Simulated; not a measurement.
Computed results, one entry a study.

**Collinear magnetic orders of CuAs2O4 (Trippkeite)**

The structure is tetragonal, space group P4_2/mbc (No. 135). Conventional cell: a = 8.592 Å, b = 8.592 Å, c = 5.573 Å, α = 90.00°, β = 90.00°, γ = 90.00°. Nearest to Cu lie 6 O at 1.95 to 2.47 Å. As has 3 O at 1.76 to 1.81 Å nearest. O has 2 As at 1.81 Å and 1 Cu at 2.47 Å nearest. Nearest to O lie 1 As at 1.76 Å and 2 Cu at 1.95 Å. Farther neighbours and most contacts between anions are not listed.

```yaml
method: PBEsol with U = 6 eV on Cu d; plane-wave spin-polarised DFT, collinear, default PAW files, self-consistent single point (and 2 further levels or steps)
program: unnamed code
settings_of_one_run: cutoff 420 eV, 4×4×6 k-mesh, Fermi-Dirac occupations, smearing width 0.02 eV, start orbitals atoms
cost: 6 runs, 27 s in all on 1 × NVIDIA GB200 with 32 threads of Arm Neoverse V2, shared host (the runs of this entry)
notes: In doubt: couplings from runs with rigid moments are approximate, which bears on exchange couplings and what follows from them. The run is spin-polarised, with a total moment of 4.00 μB a cell. Functional: PBEsol with U = 6 eV on Cu d. The cell is a database entry; whether it is the phase that this substance takes at low temperature was not checked, so the results belong to this structure alone. A coupling run on the lowest state with moments reads a negative rotation (-0.42 meV a cell at q = (0.00, 0.00, 0.17) of its cell, a point of a coarse mesh), so another order, collinear or not, may lie lower; for orders in the ranking the self-consistent energies outweigh this reading.
lowest_state_found: ferromagnetic (initial ferro ++++)
largest_site_moment_in_that_state: 0.670 μB
net_moment_a_cell_in_that_state: 4 μB
next_state: antiferromagnetic, 0.726 meV a magnetic atom higher
```

Of the runs that finished, the ferromagnetic state from the start «ferro ++++» lies lowest, with moments up to 0.670 μB, 0.73 meV a magnetic atom below the next, an antiferromagnetic state. The two lowest states lie so close that the mesh, the functional or spin–orbit coupling could swap them.

**MnSb2O6: parallel and opposed starts**

Symmetry: P321, No. 150, trigonal system. The conventional cell has a = 8.802 Å, b = 8.802 Å, c = 4.721 Å, α = 90.00°, β = 90.00°, γ = 120.00°. Nearest to Mn lie 6 O at 2.15 to 2.23 Å. Nearest to Sb lie 6 O at 2.00 to 2.02 Å. Nearest to Sb lie 6 O at 1.95 Å. Sb has 6 O at 1.96 to 1.97 Å nearest. Nearest to O lie 2 Sb at 1.95 to 2.01 Å and 1 Mn at 2.23 Å. O has 2 Sb at 1.96 to 2.02 Å and 1 Mn at 2.18 Å nearest. Farther neighbours and most contacts between anions are not listed.

```yaml
method: PBEsol with U = 4 eV on Mn d; plane-wave spin-polarised DFT, collinear, default PAW files, self-consistent single point (and 2 further levels or steps)
program: unnamed code
settings_of_one_run: cutoff 420 eV, 4×4×6 k-mesh, Fermi-Dirac occupations, smearing width 0.02 eV, start orbitals atoms
cost: 4 runs, 32 s in all on 1 × NVIDIA GB200 with 32 threads of Arm Neoverse V2, shared host (the runs of this entry)
notes: In doubt: couplings from runs with rigid moments are approximate, which bears on exchange couplings and what follows from them; warnings of the run leave room for a lower electronic state (in some of the runs), so energies may not be the lowest and differences between runs may mislead. The run is spin-polarised, with a total moment of 5.00 μB a cell. The program’s warnings: symmetry narrowed by occupation matrices. Functional: PBEsol with U = 4 eV on Mn d. The cell is a database entry; whether it is the phase that this substance takes at low temperature was not checked, so the results belong to this structure alone. A coupling run on the lowest state with moments reads a negative rotation (-5.5 meV a cell at q = (0.00, 0.00, 0.17) of its cell, a point of a coarse mesh), so another order, collinear or not, may lie lower; for orders in the ranking the self-consistent energies outweigh this reading.
lowest_state_found: ferrimagnetic (initial ferri ++−)
largest_site_moment_in_that_state: 4.22 μB
net_moment_a_cell_in_that_state: 5 μB
next_state: ferromagnetic, 4.46 meV a magnetic atom higher
```

Of the runs that finished, the ferrimagnetic state from the start «ferri ++−» lies lowest, with moments up to 4.22 μB, 4.5 meV a magnetic atom below the next, a ferromagnetic state. The moments on Mn change by no more than 1 % between the orders, so they keep their size.

[Logs and program files are shortened in this print: banners, set-up blocks, solver, clock and traceback lines can be left out without a mark of their own.]

[Logs are printed without paths, hosts, clocks, repeated set-up lines and the standing remarks that a program may print on its own settings, such as how far it seeks lower states.]

[Hosts, paths, dates, database ids (printed as entryN), source tags and the programs' standing remarks are cut or masked in the printed files.]

[Where a cell is said to come from a database of computed structures, the database is the Materials Project.]
